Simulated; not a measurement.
# HfS2 (model structure) sheet: optical absorption

Aim: how much light one layer of HfS2 (model structure) absorbs, and at which energies. The structure is a model built here, which may or may not match a known phase.

Main program and level: unnamed code; DFT, PBE, plane-wave PAW, default files, scalar-relativistic, independent-particle optical response without local fields.

## 1. The starting structure

The cell holds 3 atoms: 1 Hf and 2 S. Its edges and angles: a = 3.549 Å, b = 3.549 Å, c = 29.615 Å, α = 90.0°, β = 90.0°, γ = 60.0°. All Ti replaced by Hf in a single layer of TiS2. Vacuum lies along c. The height across the vacuum is the one that the program set for its solve, not the one typed.

Structure file:

```cif
data_structure
_symmetry_space_group_name_H-M 'P 1'
_symmetry_Int_Tables_number 1
_cell_length_a 3.5495
_cell_length_b 3.5495
_cell_length_c 29.6148
_cell_angle_alpha 90.000
_cell_angle_beta 90.000
_cell_angle_gamma 59.997
_cell_volume 323.11
loop_
_atom_site_label
_atom_site_type_symbol
_atom_site_fract_x
_atom_site_fract_y
_atom_site_fract_z
_atom_site_occupancy
Hf1 Hf 0.00000 0.00000 0.31755 1
S2 S 0.33278 0.33279 0.36658 1
S3 S 0.66604 0.66604 0.26841 1
```

## 2. Relaxation

Spectra hang on bond lengths, so the cell is first brought to its minimum.

This step: DFT, PBE, plane-wave PAW, default files, scalar-relativistic, relaxation.

input.yaml reads:

```yaml
crystal:
  lattice:
    - [3.54945476, 0.0, 0.0]
    - [1.77486281, 3.07383979, 0.0]
    - [0.0, 0.0, 18.80506101]
  atoms:
    - { symbol: Hf, position: [0.0, 0.0, 0.50008804] }
    - { symbol: S, position: [0.33278501, 0.33278501, 0.57730387] }
    - { symbol: S, position: [0.66604039, 0.66604039, 0.42269613] }
  periodic: [true, true, false]
kpoints:
  mp_grid: { grid: [9, 9, 1] }
scf:
  occupations: { method: fermi_dirac, width: 0.05 }
hamiltonian:
  xc: pbe
  pseudopotentials: { kind: paw }
output:
  forces: true
  stress: true
relax:
  f_tol: 0.02
  max_steps: 50
  cell: {}
```

Command:

```bash
$ dft run input.yaml --threads 4 --pin off --max-ram 8192MiB --backend cpu --events-out ev --progress --plain --runs-dir out
```

Numbers of over 12 decimals in the logs are rounded to 6 here.

Output:

```text
Warning: crystal.periodic: the lattice vector that does not repeat stood 0.000° off the slab's normal, 18.805 Å along it as the deck builds it. The run solves the slab on a vector along the normal, 29.615 Å long, with every atom where it was (on the deck's vector they left 15.90 Å outside them, and the widest stretch free of ions among them is 1.46 Å). A fractional position that the run reports is one of the run's ce [...]
crystal.periodic: the lattice vector that does not repeat stood 0.000° off the slab's normal, 18.805 Å along it as the deck builds it. The run solves the slab on a vector along the normal, 29.615 Å long, with every atom where it was (on the deck's vector they left 15.90 Å outside them, and the widest stretch free of ions among them is 1.46 Å). A fractional position that the run reports is one of the run's cell, which [...]
Engine: dft, x86_64-unknown-linux-gnu
Pseudopotentials: kind: paw
Pseudopotential: Hf, paw, valence charge 26, recommended cutoff 420 eV (normal), Hf.paw
Pseudopotential: S, paw, valence charge 6, recommended cutoff 420 eV (normal), S.paw
Functional definition: PBE
  parameter kappa = 0.804
  parameter beta = 0.066725
  exchange = pbe_x(kappa = kappa, mu = beta*pi^2/3)
  correlation = pbe_c(beta = beta)
Crystal: 3 atoms, lattice volume = 323.111 Å³
Basis set: ecut = 420 eV, 6273 PW (Γ), exchange–correlation on 48×48×400 points (8 copies of the dense FFT grid, shifted against one another)
Bands: 23, of which v1, the nominal top of the filled ones, is band 19 counted from 1 (18 counted from 0)
Symmetry: 2 space group operations
Space group: Cm (ITA 8), of the structure as read, at distance tolerance 6.9e-5 Å
k-points: 25 of 81 (time reversal used)
Non-local potential: Hf, projectors of the file, l = 0: 3, l = 1: 2, l = 2: 2, l = 3: 3
Non-local potential: S, projectors of the file, l = 0: 2, l = 1: 2, l = 2: 2
PAW form: soft (Blöchl's): semilocal exchange-correlation on the pseudo side does not see the compensation charge
PAW one-centre angular grid: Hf, 590 points (default); XC on 64 Gauss nodes
PAW one-centre angular grid: S, 110 points (default); XC on 64 Gauss nodes
Initial density: superposition of atomic densities (neutral atoms: chi_scale 0, normalization atom), corrected by the library's trained network
Initial wavefunctions: pseudopotential atomic-orbital guess
Functional: x = pbe(κ = 0.804, μ = 0.219515), c = pbe(β = 0.066725)
SCF iter   1: F=—  HF=-17530.128780 eV  |F-HF|=—  |Δ(HF+E_count)|=         —  Δρ=7.24e-4  dr2=3.09e-3  ethr=1.77e-3  ⟨swp⟩=12.7  Hψ=4276  notcnv=0
preconditioner: auto → Resta (q_TF=auto, 1.910 Å⁻¹)  ε∞=1.9  [insulator: Δε(μ)=1.066 eV  Ē_g=11.775 eV  σ=0.050 eV  W_gap=1.00  n_scr=18 (ndim 8)  ℏωp=11.3 eV  f_vac=0.782  D(μ)=0.00/eV (n_scr^D=0)  ε∞_Penn≈1.9  vacuum switching on, ρ_ref=1.0e-2 e/Å³]
SCF iter   2: F=—  HF=-17530.128912 eV  |F-HF|=—  |Δ(HF+E_count)|=   1.32e-4  Δρ=4.23e-4  dr2=6.11e-4  ethr=8.12e-6  ⟨swp⟩=4.0  Hψ=2005  notcnv=0
SCF iter   3: F=—  HF=-17530.129178 eV  |F-HF|=—  |Δ(HF+E_count)|=   2.65e-4  Δρ=1.91e-4  dr2=1.43e-4  ethr=1.61e-6  ⟨swp⟩=3.1  Hψ=1002  notcnv=0
SCF iter   4: F=—  HF=-17530.129434 eV  |F-HF|=—  |Δ(HF+E_count)|=   2.57e-4  Δρ=5.80e-5  dr2=2.91e-5  ethr=3.77e-7  ⟨swp⟩=3.5  Hψ=1194  notcnv=0
SCF iter   5: F=—  HF=-17530.129392 eV  |F-HF|=—  |Δ(HF+E_count)|=   4.27e-5  Δρ=3.43e-5  dr2=2.39e-5  ethr=7.65e-8  ⟨swp⟩=3.9  Hψ=1355  notcnv=0
SCF iter   6: F=—  HF=-17530.129392 eV  |F-HF|=—  |Δ(HF+E_count)|=   2.45e-7  Δρ=1.56e-5  dr2=2.69e-6  ethr=6.28e-8  ⟨swp⟩=2.1  Hψ=650  notcnv=0
SCF iter   7: F=—  HF=-17530.129393 eV  |F-HF|=—  |Δ(HF+E_count)|=   5.62e-7  Δρ=5.24e-6  dr2=1.10e-7  ethr=7.09e-9  ⟨swp⟩=3.4  Hψ=1057  notcnv=0
SCF iter   8: F=-17530.129393 eV  HF=-17530.129393 eV  |F-HF|=1.06e-9  |Δ(HF+E_count)|=   8.19e-8  Δρ=1.20e-6  dr2=8.19e-9  ethr=2.63e-10  ⟨swp⟩=6.9  Hψ=2900  notcnv=0
SCF 1 converged in 8 iterations: F = -17530.129393 eV  dr2 = 8.19e-9
  greatest PAW one-centre occupation: 0.999 electrons in one spin orbital (limit 2), on the Hf atom at site 0 (counted from 0), in its partial waves of l = 0
relax step   1: F+E_penalty+E_count = -17530.12939260 eV  Δ(F+E_penalty+E_count) = +0.000e0 eV  max|allowed force component| = 5.118e-1 eV/Å  Δτ_max = 0.0000 Å  P = +4.146 N/m  Ω = 323.111 Å³  fix = [c, alpha, beta]  reactions: c +0.000 N/m; alpha +0.000, beta +0.000 N/m/rad  (8 SCF iters, dr2 threshold 1.00e-7 eV, accepted)
Crystal: 3 atoms, lattice volume = 340.918 Å³
Basis set: ecut = 420 eV, 6543 PW (Γ), exchange–correlation on 48×48×400 points (8 copies of the dense FFT grid, shifted against one another)
Initial density: handed on by an earlier stage of this run
Initial wavefunctions: those handed on with the density
iter 1 solved again at ethr=1.76e-4 eV; its pass at ethr=3.10e-3 eV (dr2=6.68e-2 eV) is discarded
SCF iter   1: F=—  HF=-17530.214927 eV  |F-HF|=—  |Δ(HF+E_count)|=         —  Δρ=2.06e-3  dr2=6.88e-2  ethr=1.76e-4  ⟨swp⟩=2.2  Hψ=4653  notcnv=0
preconditioner: auto → none  [insulator: Δε(μ)=1.303 eV  Ē_g=11.658 eV  σ=0.050 eV  W_gap=1.00  n_scr=16 (ndim 8)  ℏωp=11.0 eV  f_vac=0.782  D(μ)=0.00/eV (n_scr^D=0)  ε∞_Penn≈1.9]
SCF iter   2: F=—  HF=-17530.218362 eV  |F-HF|=—  |Δ(HF+E_count)|=   3.44e-3  Δρ=2.48e-3  dr2=8.98e-2  ethr=1.76e-4  ⟨swp⟩=4.4  Hψ=1362  notcnv=0
SCF iter   3: F=—  HF=-17530.199913 eV  |F-HF|=—  |Δ(HF+E_count)|=   1.84e-2  Δρ=4.10e-4  dr2=9.35e-4  ethr=1.76e-4  ⟨swp⟩=3.0  Hψ=1005  notcnv=0
SCF iter   4: F=—  HF=-17530.200501 eV  |F-HF|=—  |Δ(HF+E_count)|=   5.88e-4  Δρ=3.95e-4  dr2=4.94e-3  ethr=2.46e-6  ⟨swp⟩=3.7  Hψ=1411  notcnv=0
SCF iter   5: F=—  HF=-17530.199962 eV  |F-HF|=—  |Δ(HF+E_count)|=   5.39e-4  Δρ=1.38e-4  dr2=1.54e-4  ethr=2.46e-6  ⟨swp⟩=3.5  Hψ=1043  notcnv=0
SCF iter   6: F=—  HF=-17530.199928 eV  |F-HF|=—  |Δ(HF+E_count)|=   3.37e-5  Δρ=3.68e-5  dr2=3.80e-6  ethr=4.04e-7  ⟨swp⟩=3.3  Hψ=1188  notcnv=0
SCF iter   7: F=—  HF=-17530.199928 eV  |F-HF|=—  |Δ(HF+E_count)|=   3.59e-7  Δρ=1.79e-5  dr2=5.16e-7  ethr=1.00e-8  ⟨swp⟩=3.1  Hψ=1338  notcnv=0
SCF iter   8: F=-17530.199928 eV  HF=-17530.199928 eV  |F-HF|=3.19e-8  |Δ(HF+E_count)|=   6.40e-8  Δρ=6.13e-6  dr2=6.61e-8  ethr=7.89e-10  ⟨swp⟩=6.7  Hψ=3015  notcnv=0
SCF 2 converged in 8 iterations: F = -17530.199928 eV  dr2 = 6.61e-8
relax step   2: F+E_penalty+E_count = -17530.19992787 eV  Δ(F+E_penalty+E_count) = -7.054e-2 eV  max|allowed force component| = 2.275e-1 eV/Å  Δτ_max = 0.0153 Å  P = -0.349 N/m  Ω = 340.918 Å³  energy of the carried Pulay correction = -5.354e-4 eV  fix = [c, alpha, beta]  reactions: c -0.000 N/m; alpha +0.000, beta +0.000 N/m/rad  (8 SCF iters, dr2 threshold 3.00e-7 eV, accepted)
Crystal: 3 atoms, lattice volume = 344.941 Å³
Basis set: ecut = 420 eV, 6687 PW (Γ), exchange–correlation on 48×48×400 points (8 copies of the dense FFT grid, shifted against one another)
iter 1 solved again at ethr=1.54e-5 eV; its pass at ethr=3.10e-3 eV (dr2=5.84e-3 eV) is discarded
SCF iter   1: F=—  HF=-17530.203205 eV  |F-HF|=—  |Δ(HF+E_count)|=         —  Δρ=8.65e-4  dr2=6.23e-3  ethr=1.54e-5  ⟨swp⟩=3.1  Hψ=4663  notcnv=0
preconditioner: auto → none  [insulator: Δε(μ)=1.382 eV  Ē_g=11.673 eV  σ=0.050 eV  W_gap=1.00  n_scr=16 (ndim 8)  ℏωp=11.0 eV  f_vac=0.784  D(μ)=0.00/eV (n_scr^D=0)  ε∞_Penn≈1.9]
SCF iter   2: F=—  HF=-17530.202975 eV  |F-HF|=—  |Δ(HF+E_count)|=   2.29e-4  Δρ=6.63e-4  dr2=5.64e-3  ethr=1.54e-5  ⟨swp⟩=3.3  Hψ=1253  notcnv=0
SCF iter   3: F=—  HF=-17530.201781 eV  |F-HF|=—  |Δ(HF+E_count)|=   1.19e-3  Δρ=2.66e-4  dr2=2.61e-4  ethr=1.48e-5  ⟨swp⟩=2.4  Hψ=769  notcnv=0
SCF iter   4: F=—  HF=-17530.201866 eV  |F-HF|=—  |Δ(HF+E_count)|=   8.55e-5  Δρ=1.32e-4  dr2=4.67e-4  ethr=6.86e-7  ⟨swp⟩=3.8  Hψ=1355  notcnv=0
SCF iter   5: F=—  HF=-17530.201810 eV  |F-HF|=—  |Δ(HF+E_count)|=   5.57e-5  Δρ=5.04e-5  dr2=9.99e-6  ethr=6.86e-7  ⟨swp⟩=2.2  Hψ=721  notcnv=0
SCF iter   6: F=—  HF=-17530.201812 eV  |F-HF|=—  |Δ(HF+E_count)|=   1.89e-6  Δρ=2.57e-5  dr2=2.23e-6  ethr=2.63e-8  ⟨swp⟩=3.1  Hψ=1327  notcnv=0
SCF iter   7: F=—  HF=-17530.201810 eV  |F-HF|=—  |Δ(HF+E_count)|=   2.45e-6  Δρ=8.50e-6  dr2=2.81e-7  ethr=7.89e-10  ⟨swp⟩=5.6  Hψ=3682  notcnv=0
SCF iter   8: F=-17530.201810 eV  HF=-17530.201810 eV  |F-HF|=8.33e-9  |Δ(HF+E_count)|=   2.34e-7  Δρ=1.84e-6  dr2=1.03e-8  ethr=7.38e-10  ⟨swp⟩=5.7  Hψ=2559  notcnv=0
SCF 3 converged in 8 iterations: F = -17530.201810 eV  dr2 = 1.03e-8
relax step   3: F+E_penalty+E_count = -17530.20180955 eV  Δ(F+E_penalty+E_count) = -1.882e-3 eV  max|allowed force component| = 1.219e-1 eV/Å  Δτ_max = 0.0397 Å  P = -0.114 N/m  Ω = 344.941 Å³  energy of the carried Pulay correction = -6.525e-4 eV  fix = [c, alpha, beta]  reactions: c -0.000 N/m; alpha -0.000, beta -0.000 N/m/rad  (8 SCF iters, dr2 threshold 3.00e-7 eV, accepted)
[...]
relax step   4: F+E_penalty+E_count = -17530.20439605 eV  Δ(F+E_penalty+E_count) = -2.586e-3 eV  max|allowed force component| = 7.878e-3 eV/Å  Δτ_max = 0.0167 Å  P = +0.001 N/m  Ω = 342.144 Å³  energy of the carried Pulay correction = -5.712e-4 eV  fix = [c, alpha, beta]  reactions: c +0.000 N/m; alpha +0.000, beta +0.000 N/m/rad  (6 SCF iters, dr2 threshold 3.00e-7 eV, accepted)
Basis set: ecut = 420 eV, 6567 PW (Γ), exchange–correlation on 50×50×400 points (8 copies of the dense FFT grid, shifted against one another)
Initial wavefunctions: pseudopotential atomic-orbital guess (no wavefunctions were taken with the density)
iter 1 solved again at ethr=7.77e-8 eV; its pass at ethr=3.10e-3 eV (dr2=2.95e-5 eV) is discarded
SCF iter   1: F=—  HF=-17530.205014 eV  |F-HF|=—  |Δ(HF+E_count)|=         —  Δρ=2.76e-5  dr2=5.44e-7  ethr=7.77e-8  ⟨swp⟩=6.2  Hψ=7281  notcnv=0
preconditioner: auto → none  [insulator: Δε(μ)=1.331 eV  Ē_g=11.674 eV  σ=0.050 eV  W_gap=1.00  n_scr=16 (ndim 8)  ℏωp=11.0 eV  f_vac=0.782  D(μ)=0.00/eV (n_scr^D=0)  ε∞_Penn≈1.9]
SCF iter   2: F=—  HF=-17530.204994 eV  |F-HF|=—  |Δ(HF+E_count)|=   2.03e-5  Δρ=1.67e-5  dr2=1.52e-6  ethr=1.43e-9  ⟨swp⟩=3.4  Hψ=1514  notcnv=0
SCF iter   3: F=—  HF=-17530.204996 eV  |F-HF|=—  |Δ(HF+E_count)|=   1.46e-6  Δρ=1.39e-5  dr2=4.09e-6  ethr=1.43e-9  ⟨swp⟩=3.4  Hψ=1295  notcnv=0  recentre
SCF iter   4: F=—  HF=-17530.204995 eV  |F-HF|=—  |Δ(HF+E_count)|=   3.05e-7  Δρ=9.17e-6  dr2=2.89e-7  ethr=1.43e-9  ⟨swp⟩=3.2  Hψ=1163  notcnv=0
SCF iter   5: F=—  HF=-17530.204996 eV  |F-HF|=—  |Δ(HF+E_count)|=   1.06e-6  Δρ=3.64e-6  dr2=1.95e-8  ethr=7.60e-10  ⟨swp⟩=2.8  Hψ=774  notcnv=0
SCF iter   6: F=—  HF=-17530.204997 eV  |F-HF|=—  |Δ(HF+E_count)|=   3.31e-7  Δρ=1.04e-6  dr2=1.11e-9  ethr=5.12e-11  ⟨swp⟩=3.0  Hψ=1228  notcnv=0
SCF iter   7: F=—  HF=-17530.204997 eV  |F-HF|=—  |Δ(HF+E_count)|=   5.44e-8  Δρ=2.83e-7  dr2=6.90e-11  ethr=2.91e-12  ⟨swp⟩=3.2  Hψ=1322  notcnv=0
SCF iter   8: F=-17530.204997 eV  HF=-17530.204997 eV  |F-HF|=4.00e-10  |Δ(HF+E_count)|=   8.56e-9  Δρ=4.74e-8  dr2=2.79e-12  ethr=1.00e-12  ⟨swp⟩=10.0  Hψ=4104  notcnv=0
SCF 5 converged in 8 iterations: F = -17530.204997 eV  dr2 = 2.79e-12
relax step   5: F+E_penalty+E_count = -17530.20499671 eV  Δ(F+E_penalty+E_count) = -6.007e-4 eV  max|allowed force component| = 7.619e-3 eV/Å  Δτ_max = 0.0000 Å  P = +0.002 N/m  Ω = 342.144 Å³  fix = [c, alpha, beta]  reactions: c +0.000 N/m; alpha +0.000, beta +0.000 N/m/rad  stress off target by 2.37e-3 N/m on what of the cell is left free  SCF on the basis re-selected at this cell (its energy is not comparable with the rows above)  (8 SCF iters)
basis re-selected at this cell: Δ(F+E_penalty+E_count) = -6.007e-4 eV, ΔP = +0.002 N/m vs the last step (what re-selecting the basis moved, of the pressure what is left beyond the Pulay correction that the steps carried, after the strain that the cell walked since its last selection, with what the two solves' SCF thresholds leave and, on support functions, any second-order correction that the steps lacked; it is no measure of the basis error at this ecutwfc). The dense FFT grid was sized anew with the basis: this SCF ran on 25×25×200 points, the steps before it on 24×24×200, so part of this shift can come from that change (see relax.cell in the input reference). [rest of the remark cut]
SCF converged after 8 iterations
Free energy (F): -17530.204997 eV
Harris-Foulkes:  -17530.204997 eV  (|F-HF|=4.00e-10)
Internal energy: -17530.204997 eV  (E = F + TS)
E sigma→0 (E₀):  -17530.204997 eV
Entropy (-TS):   -0.000000 eV (-0.000 meV/atom)
Fermi energy:    -5.770351 eV
--- Per-component energies (eV) ---
  E_band       = -791.500661
  E_kinetic    = 633.025535
  E_local      = -77727.911482  (includes V_loc(G=0)·N_el)
  E_nonlocal   = -1187.009368
  E_hartree    = 38257.412352
  E_xc         = -493.558278
  E_vxc        = -440.034681  (∫ρ·V_xc dr)
  E_paw        = -8127.196401  (= ΣΔE_a)
  E_vpaw       = 1415.604666  (= ΣTr[D̂ρ^β])
  E_aug_tail   = 0.000002  (compensation charges beyond the density's cutoff)
  E_ewald      = 31115.032642
  E_smearing   = -0.000000  (= −TS)
  E_closure    = 0.000000  (closes the sum)
  Σ components = -17530.204997   (vs F -17530.204997, Δ=0.00e0)
--- Forces (eV/Å), atoms counted from 1 ---
  atom   1  Hf    -0.00151684    -0.00087570    -0.00022715
  atom   2  S      0.00078985     0.00045600     0.00761857
  atom   3  S      0.00072712     0.00041978    -0.00739145
  max |Σ_I F_I| component: 1.33e-7 eV/Å
--- 2D stress c σ (N/m, compression-positive) ---
        0.002342       0.000052      -0.000000
        0.000052       0.002283       0.000000
       -0.000000       0.000000       0.000000
  P = ½ c Tr σ = 0.0023 N/m
--- Relaxed structure (4 steps of the walk, 4 accepted, 1 SCFs on fresh bases) ---
  F+E_penalty+E_count = -17530.20499671 eV   max|allowed force component| = 7.619e-3 eV/Å   (the final SCF, on the basis selected at the relaxed cell)
  cell:  # Å, volume = 342.1439 Å³
    - [3.652452, -8.11425463726503e-5, 0]
    - [1.826295, 3.163076, 0]
    - [0, 0, 29.614816]
  atoms:
    - { symbol: Hf, position: [-0.000338493, -0.000338493, 0.317513] }
    - { symbol: S, position: [0.332915, 0.332915, 0.366318] }
    - { symbol: S, position: [0.666249, 0.666249, 0.268707] }
```

Wall time 7.9 s (4 threads of AMD EPYC 9R45, shared host); peak memory 0.72 GiB; 30 s of CPU time.

With the open boundary the program solves in a cell lengthened to 29.6 Å along the normal; volumes below are of that cell.

Step by step:

```
step  energy less that of the first step (eV)  largest force component (eV/Å)  volume (Å³)
   1                                   0.0000                          0.5118       323.11
   2                                  -0.0705                          0.2275       340.92
   3                                  -0.0724                          0.1219       344.94
   4                                  -0.0750                          0.0079       342.14
  5*                                  -0.0756                          0.0076       342.14
```

Relaxation steps marked * repeat the geometry before them on a plane-wave basis chosen anew for their cell, so energy and pressure can jump there.

Forces are held to the 2 operations that the run works with; a distortion that breaks them can't arise in this run.

```
cell as run  before  after  change
      a (Å)   3.549  3.652  +2.9 %
      b (Å)   3.549  3.652  +2.9 %
```

Final coordinates:

```xyz
3
Lattice="3.6525 -0.0001 0.0000 1.8263 3.1631 0.0000 0.0000 0.0000 29.6148" Properties=species:S:1:pos:R:3
Hf   -0.0019   -0.0011    9.4031
S     1.8240    1.0530   10.8484
S     3.6502    2.1073    7.9577
```

The relaxation ends with a largest force component of 0.0076 eV/Å.

(Continued in part 2 of 2.)

[Logs are printed without paths, hosts, clocks, repeated set-up lines and the standing remarks that a program may print on its own settings, such as how far it seeks lower states.]

[Hosts, paths, dates, database ids (printed as entryN), source tags and the programs' standing remarks are cut or masked in the printed files.]
